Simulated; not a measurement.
# Ti (Im-3m) as a conductor: channels at the Fermi level

Is Ti (Im-3m) a good ballistic conductor along one low-index direction?

Program: an electronic-structure code. Level of theory: plane-wave DFT, PBE, norm-conserving files; ballistic transport by layer matching (Landauer), zero bias. Results are calculated unless marked as measured.

This is not the structure that Ti takes at ambient pressure and room temperature (hexagonal, No. 194); it is a model or a phase of other conditions.

## 1. Set-up

Symmetry: Im-3m, No. 229, cubic system. The conventional cell has a = 3.282 Å, b = 3.282 Å, c = 3.282 Å, α = 90.00°, β = 90.00°, γ = 90.00°. Nearest to Ti lie 8 Ti at 2.84 Å.

Structure file:

```cif
data_structure
_symmetry_space_group_name_H-M 'Im-3m'
_symmetry_Int_Tables_number 229
_cell_length_a 3.2820
_cell_length_b 3.2820
_cell_length_c 3.2820
_cell_angle_alpha 90.000
_cell_angle_beta 90.000
_cell_angle_gamma 90.000
_cell_volume 35.35
loop_
_atom_site_label
_atom_site_type_symbol
_atom_site_symmetry_multiplicity
_atom_site_Wyckoff_symbol
_atom_site_fract_x
_atom_site_fract_y
_atom_site_fract_z
_atom_site_occupancy
Ti1 Ti 2 a 0.00000 0.00000 0.00000 1
```

## 2. Ground state

A single point of the primitive cell comes first: the pressure and the density of states show where the cell and the Fermi level stand, and the states by energy give velocity sums over the whole Fermi surface.

Input file input.yaml:

```yaml
crystal:
  lattice:
    - [-1.641, 1.641, 1.641]
    - [1.641, -1.641, 1.641]
    - [1.641, 1.641, -1.641]
  atoms:
    - { symbol: Ti, position: [0.0, 0.0, 0.0] }
hamiltonian:
  xc: pbe
  pseudopotentials: { kind: nc }
scf:
  occupations: { method: fermi_dirac, width: 0.05 }
kpoints:
  mp_grid: { grid: [17, 17, 17] }
output:
  states_by_energy: { minimum_broadening: 0.025 }
  dos: { projected: false, e_range: [-8, 6], de: 0.05 }
  forces: true
  stress: true
  write_potential: true
  write_density: true
  volumetric_format: npy
  elf: true
```

Launch:

```
$ dft run input.yaml --threads 2 --pin off --max-ram 4096MiB --backend cpu --events-out ev --progress --plain --runs-dir out
```

Numbers of over 12 decimals in the logs are rounded to 6 here.

What it wrote:

```text
Engine: dft, aarch64-unknown-linux-gnu
Pseudopotentials: kind: nc
Pseudopotential: Ti, nc, valence charge 12, recommended cutoff 1155 eV (normal), Ti.nc.paw
Functional definition: PBE
  parameter kappa = 0.804
  parameter beta = 0.066725
  exchange = pbe_x(kappa = kappa, mu = beta*pi^2/3)
  correlation = pbe_c(beta = beta)
Crystal: 1 atoms, lattice volume = 17.676 Å³
Basis set: ecut = 1155 eV, 1553 PW (Γ), exchange–correlation on 64×64×64 points (8 copies of the dense FFT grid, shifted against one another)
Bands: 10, of which v1, the nominal top of the filled ones, is band 6 counted from 1 (5 counted from 0)
Symmetry: 48 space group operations
Space group: Im-3m (ITA 229), of the structure as read, at distance tolerance 2.6e-5 Å
k-points: 165 of 4913
Non-local potential: Ti, projectors of the file, l = 0: 2, l = 1: 2, l = 2: 2
Initial density: superposition of atomic densities (chi_scale 0.1, normalization cell)
Initial wavefunctions: pseudopotential atomic-orbital guess
Functional: x = pbe(κ = 0.804, μ = 0.219515), c = pbe(β = 0.066725)
SCF iter   1: F=—  HF=-1618.387000 eV  |F-HF|=—  |Δ(HF+E_count)|=         —  Δρ=5.37e-2  dr2=5.49e-1  ethr=3.10e-3  ⟨swp⟩=6.6  Hψ=10938  notcnv=0
preconditioner: auto → none  [metal: Δε(μ)=0.001 eV  Ē_g=4.415 eV  σ=0.050 eV  W_gap=0.01  n_scr=0 (ndim 8)  ℏωp=17.7 eV  f_vac=0.000  D(μ)=2.37/eV (n_scr^D=42)]
SCF iter   2: F=—  HF=-1618.239591 eV  |F-HF|=—  |Δ(HF+E_count)|=   1.47e-1  Δρ=2.18e-2  dr2=5.10e-2  ethr=3.10e-3  ⟨swp⟩=4.0  Hψ=5230  notcnv=0
SCF iter   3: F=—  HF=-1618.223224 eV  |F-HF|=—  |Δ(HF+E_count)|=   1.64e-2  Δρ=4.69e-3  dr2=1.90e-3  ethr=4.25e-4  ⟨swp⟩=4.0  Hψ=4065  notcnv=0
SCF iter   4: F=—  HF=-1618.223208 eV  |F-HF|=—  |Δ(HF+E_count)|=   1.60e-5  Δρ=7.09e-4  dr2=3.42e-5  ethr=1.58e-5  ⟨swp⟩=2.4  Hψ=2206  notcnv=0
SCF iter   5: F=—  HF=-1618.223200 eV  |F-HF|=—  |Δ(HF+E_count)|=   7.27e-6  Δρ=9.89e-5  dr2=1.32e-6  ethr=2.85e-7  ⟨swp⟩=3.3  Hψ=3021  notcnv=0
SCF iter   6: F=-1618.223200 eV  HF=-1618.223200 eV  |F-HF|=2.04e-8  |Δ(HF+E_count)|=   3.88e-7  Δρ=1.71e-5  dr2=2.69e-8  ethr=8.33e-10  ⟨swp⟩=14.7  Hψ=14262  notcnv=0
SCF 1 converged in 6 iterations: F = -1618.223200 eV  dr2 = 2.69e-8
NSCF: frozen V_eff on 8 k-points
SCF converged after 6 iterations
Free energy (F): -1618.223200 eV
Harris-Foulkes:  -1618.223200 eV  (|F-HF|=2.04e-8)
Internal energy: -1618.203814 eV  (E = F + TS)
E sigma→0 (E₀):  -1618.213507 eV
Entropy (-TS):   -0.019386 eV (-19.386 meV/atom)
Fermi energy:    12.854982 eV
--- Per-component energies (eV) ---
  E_band       = -160.355203
  E_kinetic    = 650.240988
  E_local      = -1224.836100  (includes V_loc(G=0)·N_el)
  E_nonlocal   = 8.052158
  E_hartree    = 335.918850
  E_xc         = -237.956204
  E_vxc        = -265.655352  (∫ρ·V_xc dr)
  E_ewald      = -1149.623506
  E_smearing   = -0.019386  (= −TS)
  E_closure    = -0.000000  (closes the sum)
  Σ components = -1618.223200   (vs F -1618.223200, Δ=0.00e0)
--- Forces (eV/Å), atoms counted from 1 ---
  atom   1  Ti    -0.00000000     0.00000000    -0.00000000
  max |Σ_I F_I| component: 2.47e-31 eV/Å
--- Stress (GPa, compression-positive) ---
       -2.422792      -0.000000      -0.000000
       -0.000000      -2.422792       0.000000
       -0.000000       0.000000      -2.422792
  P = ⅓ Tr σ = -2.4228 GPa (-24.228 kbar)
--- Band table (eV; the first three rows and the last of 165) ---
  k-point 0: bands = ["-43.6839", "-19.5758", "-19.5758", "-19.5758", "6.9577", "13.8329", "13.8329", "13.8329", "15.5574", "15.5574"]
  k-point 1: bands = ["-43.6798", "-19.5982", "-19.5827", "-19.5759", "7.0742", "13.7798", "13.8186", "13.9173", "15.4949", "15.5605"]
  k-point 2: bands = ["-43.6680", "-19.6620", "-19.6025", "-19.5763", "7.4147", "13.6312", "13.7537", "14.1649", "15.3569", "15.5723"]
  k-point 164: bands = ["-43.4756", "-20.0149", "-20.0107", "-20.0107", "10.8329", "10.8372", "16.5882", "16.5882", "16.6741", "20.8309"]
```

The job ended after 1.9 min (2 threads of Arm Neoverse N1, shared host; peak memory 0.69 GiB).

Reading the cycles: dr2 is the Hartree energy of the density residual (eV), the measure of convergence; HF is the Harris–Foulkes estimate of the energy, which meets the free energy F at convergence.

This step gave:

```
free energy             : -1618.2232 eV
energy at zero smearing : -1618.2135 eV
Fermi energy            : 12.85 eV
pressure                : -2.423 GPa
```

The density of states has structure finer than the step of the table below, so its rows give means over 0.25 eV, whole bins alone (the curve runs from -8 to 2.4 eV). Peaks (eV: height): -1.550: 1.65, -0.350: 2.81, 0.200: 2.85.

Cut short of the highest computed levels, where the bands run out. The density of states by energy, zero at the Fermi level; means over each step:

```tsv
energy (eV)	density of states (states/eV a cell)
-6.25	0
-6.00	3.4e-4
-5.75	0.0276
-5.50	0.0572
-5.25	0.0775
-5.00	0.0953
-4.75	0.114
-4.50	0.132
-4.25	0.152
-4.00	0.173
-3.75	0.198
-3.50	0.228
-3.25	0.266
-3.00	0.317
-2.75	0.396
-2.50	0.591
-2.25	0.844
-2.00	0.960
-1.75	1.33
-1.50	1.40
-1.25	0.890
-1.00	0.690
-0.75	0.821
-0.50	2.40
-0.25	2.69
0.00	2.23
0.25	2.56
0.50	1.72
0.75	1.28
1.00	0.545
1.25	0.371
1.50	0.514
1.75	0.847
2.00	1.48
2.25	1.89
```

Electrostatic potential energy in the ac plane of the conventional cell at fractional y = 0.000, with atoms of Ti within 0.2 Å of it. With pseudopotentials it is smooth inside the atoms' cores, unlike the true potential.

Values in eV, 14 rows by 14 columns, each cell a mean:
```
-115 -102  -58  -13    4   11   14   15   13    9    1  -24  -75 -107
 -89  -70  -31   -4    6   12   14   15   14   10    4   -9  -45  -75
 -31  -20   -5    4   10   13   15   15   14   12    8    2   -9  -24
   0    2    6    9   12   14   15   15   15   13   11    8    4    1
   9   10   11   12   14   15   15   15   15   14   13   12   10    9
  13   14   14   14   15   15   15   15   15   15   15   14   14   13
  15   15   15   15   15   15   15   15   15   15   15   15   15   15
  14   14   14   15   15   15   15   15   15   15   15   15   14   14
  11   11   12   13   14   15   15   15   15   15   14   13   12   11
   3    5    7   10   13   14   15   15   15   14   12   10    6    4
 -18  -11   -1    6   10   13   15   15   14   12    9    4   -4  -13
 -69  -52  -21   -1    7   12   14   15   14   11    6   -5  -31  -58
-114  -97  -52  -11    5   11   14   15   14   10    2  -20  -70 -102
-117 -114  -69  -18    3   11   14   15   13    9    0  -31  -89 -115
```
Columns run along a (3.3 Å; values clipped at the 3rd and 97th percentile), rows up along c (3.3 Å), edges of the conventional cell, whose origin can differ from the input's. Atoms in or near the plane, at fractional coordinates: Ti at (0.00, 0.00).

Valence density in the ac plane of the conventional cell at fractional y = 0.000, with atoms of Ti within 0.2 Å of it. It is the smooth field of the valence electrons, not physical close to the nuclei.

Values in e/Å³, 14 rows by 14 columns, each cell a mean:
```
6.7 8.0 4.7 1.3 0.4 0.2 0.2 0.2 0.2 0.2 0.5 2.0 6.3 8.0
7.1 5.7 2.6 0.8 0.3 0.2 0.2 0.2 0.2 0.2 0.4 1.1 3.6 6.3
2.4 1.8 0.9 0.4 0.2 0.2 0.2 0.2 0.2 0.2 0.3 0.5 1.1 2.0
0.6 0.5 0.3 0.2 0.2 0.2 0.2 0.2 0.2 0.2 0.2 0.3 0.4 0.5
0.3 0.2 0.2 0.2 0.2 0.2 0.2 0.2 0.2 0.2 0.2 0.2 0.2 0.2
0.2 0.2 0.2 0.2 0.2 0.2 0.2 0.2 0.2 0.2 0.2 0.2 0.2 0.2
0.2 0.2 0.2 0.2 0.2 0.2 0.2 0.2 0.2 0.2 0.2 0.2 0.2 0.2
0.2 0.2 0.2 0.2 0.2 0.2 0.2 0.2 0.2 0.2 0.2 0.2 0.2 0.2
0.2 0.2 0.2 0.2 0.2 0.2 0.2 0.2 0.2 0.2 0.2 0.2 0.2 0.2
0.5 0.4 0.3 0.2 0.2 0.2 0.2 0.2 0.2 0.2 0.2 0.2 0.3 0.4
1.6 1.2 0.6 0.3 0.2 0.2 0.2 0.2 0.2 0.2 0.2 0.4 0.8 1.3
5.5 4.2 1.8 0.6 0.3 0.2 0.2 0.2 0.2 0.2 0.3 0.9 2.6 4.7
7.6 8.0 4.2 1.2 0.4 0.2 0.2 0.2 0.2 0.2 0.5 1.8 5.7 8.0
3.2 7.6 5.5 1.6 0.5 0.2 0.2 0.2 0.2 0.3 0.6 2.4 7.1 6.7
```
Columns run along a (3.3 Å), rows up along c (3.3 Å), edges of the conventional cell, whose origin can differ from the input's. Atoms in or near the plane, at fractional coordinates: Ti at (0.00, 0.00).

ELF in the ac plane of the conventional cell at fractional y = 0.000, with atoms of Ti within 0.2 Å of it. It is the smooth field of the valence electrons, not physical close to the nuclei.

Values, 14 rows by 14 columns, each cell a mean:
```
0.39 0.62 0.75 0.50 0.20 0.21 0.38 0.47 0.34 0.17 0.25 0.60 0.79 0.58
0.74 0.76 0.66 0.36 0.18 0.25 0.43 0.52 0.39 0.20 0.18 0.45 0.74 0.79
0.67 0.57 0.37 0.19 0.19 0.35 0.51 0.57 0.48 0.28 0.16 0.22 0.45 0.60
0.27 0.24 0.18 0.18 0.29 0.45 0.55 0.58 0.53 0.40 0.24 0.16 0.18 0.25
0.16 0.18 0.22 0.31 0.42 0.51 0.54 0.55 0.54 0.49 0.40 0.28 0.20 0.17
0.31 0.35 0.42 0.50 0.54 0.54 0.52 0.50 0.52 0.54 0.53 0.48 0.39 0.34
0.45 0.48 0.53 0.57 0.57 0.53 0.49 0.48 0.50 0.55 0.58 0.57 0.52 0.47
0.36 0.39 0.47 0.53 0.55 0.54 0.51 0.49 0.52 0.54 0.55 0.51 0.43 0.38
0.19 0.21 0.28 0.38 0.48 0.53 0.54 0.53 0.54 0.51 0.45 0.35 0.25 0.21
0.21 0.18 0.16 0.20 0.33 0.48 0.55 0.57 0.54 0.42 0.29 0.19 0.18 0.20
0.56 0.47 0.28 0.16 0.20 0.38 0.53 0.57 0.50 0.31 0.18 0.19 0.36 0.50
0.78 0.76 0.58 0.28 0.16 0.28 0.47 0.53 0.42 0.22 0.18 0.37 0.66 0.75
0.51 0.71 0.76 0.47 0.18 0.21 0.39 0.48 0.35 0.18 0.24 0.57 0.76 0.62
0.13 0.51 0.78 0.56 0.21 0.19 0.36 0.45 0.31 0.16 0.27 0.67 0.74 0.39
```
Columns run along a (3.3 Å), rows up along c (3.3 Å), edges of the conventional cell, whose origin can differ from the input's. Atoms in or near the plane, at fractional coordinates: Ti at (0.00, 0.00).

The pressure of -2.4 GPa shows that this functional would shrink the cell, by an amount that the stiffness sets; the lattice is kept as given.

## 3. Current along the normal of (100)

The cell is set up so that its first two vectors span the (100) plane. A perfect crystal passes every channel, so the count of right-moving states at the Fermi level is the result. The mesh across the current, 26×26, is finer than the density's, because channels open and close sharply across the zone. Energies from -0.27 to 0.27 eV in steps of 0.036 eV cover the slope of the Fermi function at 300 K, so the program can form a conductance.

System of this step: Ti. It takes space group Im-3m (No. 229, cubic). The conventional cell has a = 3.282 Å, b = 3.282 Å, c = 3.282 Å, α = 90.00°, β = 90.00°, γ = 90.00°. Nearest to Ti lie 8 Ti at 2.84 Å. built on the (1 0 0) plane.

input.yaml, the sections that differ from step 2:

```yaml
crystal:
  lattice:
    - [3.282, 0.0, 0.0]
    - [0.0, 3.282, 0.0]
    - [0.0, 0.0, 3.282]
  atoms:
    - { symbol: Ti, position: [0.0, 0.0, 0.0] }
    - { symbol: Ti, position: [0.5, 0.5, 0.5] }
kpoints:
  mp_grid: { grid: [12, 12, 12] }
output:
  transmission:
    leads: [[0, 0]]
    kmesh: [26, 26]
    e_range: [-0.27, 0.27]
    de: 0.036
# hamiltonian, scf: as in step 2
```

What it wrote:

```text
[...]
Crystal: 2 atoms, lattice volume = 35.352 Å³
Basis set: ecut = 1155 eV, 3119 PW (Γ)
Bands: 16, of which v1, the nominal top of the filled ones, is band 12 counted from 1 (11 counted from 0)
Symmetry: 96 space group operations
[...]
k-points: 84 of 1728
[...]
SCF iter   1: F=—  HF=-3236.774202 eV  |F-HF|=—  |Δ(HF+E_count)|=         —  Δρ=5.38e-2  dr2=1.10e0  ethr=3.10e-3  ⟨swp⟩=5.4  Hψ=6575  notcnv=0
[...]
SCF iter   6: F=-3236.445505 eV  HF=-3236.445505 eV  |F-HF|=1.68e-9  |Δ(HF+E_count)|=   5.60e-7  Δρ=4.32e-6  dr2=2.52e-9  ethr=4.17e-10  ⟨swp⟩=7.0  Hψ=6051  notcnv=0
SCF 1 converged in 6 iterations: F = -3236.445505 eV  dr2 = 2.52e-9
transmission: 77 of 735 steps passed
transmission: 147 of 735 steps passed
[...]
transmission: 735 of 735 steps passed
SCF converged after 6 iterations
Free energy (F): -3236.445505 eV
[...]
Internal energy: -3236.406322 eV  (E = F + TS)
E sigma→0 (E₀):  -3236.425914 eV
Entropy (-TS):   -0.039182 eV (-19.591 meV/atom)
Fermi energy:    12.857363 eV
[...]
--- Band table (eV; the first three rows and the last of 84) ---
  k-point 0: bands = [... 8 lower, 6.9578, 10.8048, 10.8048, 13.8333, 13.8333, 13.8333, 15.5576, 15.5576]
  k-point 1: bands = [... 8 lower, 7.0747, 10.8603, 10.8699, 13.8217, 13.8217, 13.8764, 15.4565, 15.5949]
  k-point 2: bands = [... 8 lower, 7.4176, 10.9992, 11.0633, 13.7967, 13.7967, 14.0036, 15.1649, 15.6992]
  k-point 83: bands = [... 8 lower, 12.2499, 12.2499, 12.2499, 12.2499, 12.2499, 12.2499, 15.9436, 15.9436]
--- Transmission ---
  basis      : 261 plane waves across, 7 finite elements along
  points     : 105, standing for a mesh of 26 x 26
  filling    : by the input's occupations and mesh, since the crystals that have channels conduct as metals do. If one of these is a semiconductor, that mesh has misplaced its level
  energies   : 16 from -0.270000 to 0.270000 eV about the Fermi level, 0.036000 eV apart; the leads are filled to 0.000000 eV, and channels, transmission and decay are at 0.018000 eV
  crystal 0  : Ti2, at the sites [0, 0], period 3.2820 Å: whole cells are its period
    offset         : up to 0.0000 Å between an atom of the period and one for which it stands
    filled         : 2.3 meV over the level at which it is neutral
    channels       : 2.288462e0 a spin
    conductance    : 1.6331e15 S/m² at 300 K; may be off by some 0.0 % by where its bands' edges are placed, 4.0 % from the k-mesh, 0.0 % from the distance to neutral
    slowest decay  : 0.0650 /Å at (0.5000, 0.0769)
```

Wall time 39 min (2 threads); peak memory 0.6 GiB.

Numbers from this step:

* free energy: -3236.4455 eV
* energy at zero smearing: -3236.4259 eV
* Fermi energy: 12.86 eV
* cell area: 10.77 Å²
* ballistic conductance of the lead: 1.63e15 S/m²
* estimated errors of the lead's conductance: 0, 4, 0 % (band edges, k-mesh, distance from neutral)
* lead conductance per cell: 2.270 G₀

Per spin. The open channels, zone mean, lead by energy, zero at the Fermi level:

```tsv
energy (eV)	open channels, zone mean, lead
-0.270	2.28
-0.234	2.31
-0.198	2.30
-0.162	2.29
-0.126	2.39
-0.090	2.34
-0.054	2.29
-0.018	2.29
0.018	2.29
0.054	2.23
0.090	2.31
0.126	2.53
0.162	2.61
0.198	2.66
0.234	2.67
0.270	2.58
```

Open channels over k1 and k2. At -0.0180 eV from the Fermi level (the log's summary may quote the solved energy on the other side of it).

Ten even steps from '_' (0.00) to '@' (6.00):
```
----------++%%%%++......++++++......++%%%%++--------
--------++++%%%%%%......++++++......%%%%%%++++------
--------++--++%%%%++....++++++....++%%%%++--++------
----++++----++++%%%%++..++++++..++%%%%++++----++++--
--++++----++++++%%%%....++++++....%%%%++++++----++++
@@%%%%++++++++++%%..................%%++++++++++%%%%
**%%%%%%++++++%%......................%%++++++%%%%%%
__++%%%%%%%%%%..........................%%%%%%%%%%++
__....++%%%%..............................%%%%++....
__......++..................................++......
__..................................................
@@++++++++++..............................++++++++++
@@++++++++++..............................++++++++++
@@++++++++++..............................++++++++++
__..................................................
__......++..................................++......
__....++%%%%..............................%%%%++....
__++%%%%%%%%%%..........................%%%%%%%%%%++
**%%%%%%++++++%%......................%%++++++%%%%%%
@@%%%%++++++++++%%..................%%++++++++++%%%%
--++++----++++++%%%%....++++++....%%%%++++++----++++
----++++----++++%%%%++..++++++..++%%%%++++----++++--
--------++--++%%%%++....++++++....++%%%%++--++------
--------++++%%%%%%......++++++......%%%%%%++++------
----------++%%%%++......++++++......++%%%%++--------
------------@@**________@@@@@@________**@@----------
```
Columns: k1 (b1) from -0.5 to 0.462; rows upwards: k2 (b2) from -0.5 to 0.462.

K parallel (0, 0); listed up to 1.5 Å⁻¹. Table of Im kz of the slowest decaying states by energy, zero at the Fermi level:

```tsv
energy (eV)	decay 1 (Å⁻¹)	decay 2 (Å⁻¹)	decay 3 (Å⁻¹)	decay 4 (Å⁻¹)
-0.270	0.408	0.770	0.818	1.08
-0.234	0.411	0.762	0.807	1.08
-0.198	0.413	0.753	0.796	1.07
-0.162	0.415	0.745	0.785	1.07
-0.126	0.418	0.736	0.773	1.06
-0.090	0.420	0.727	0.761	1.06
-0.054	0.422	0.718	0.749	1.05
-0.018	0.424	0.708	0.737	1.05
0.018	0.426	0.698	0.724	1.04
0.054	0.428	0.689	0.711	1.04
0.090	0.430	0.678	0.698	1.03
0.126	0.432	0.668	0.685	1.03
0.162	0.434	0.657	0.671	1.02
0.198	0.435	0.646	0.657	1.01
0.234	0.437	0.634	0.642	1.01
0.270	0.439	0.622	0.627	1.00
```

The program's largest error estimate for it is 4 %, from the k-mesh.

By hand: G/A = G0 N/A = 7.748×10⁻⁵ S × 2.270 / 10.77×10⁻²⁰ m² = 1.63×10¹⁵ S/m², with N the thermal mean of the channels per spin.

(Part 1 of 2 ends here.)

[Logs are printed without paths, hosts, clocks, repeated set-up lines and the standing remarks that a program may print on its own settings, such as how far it seeks lower states.]

[Hosts, paths, dates, database ids (printed as entryN), source tags and the programs' standing remarks are cut or masked in the printed files.]
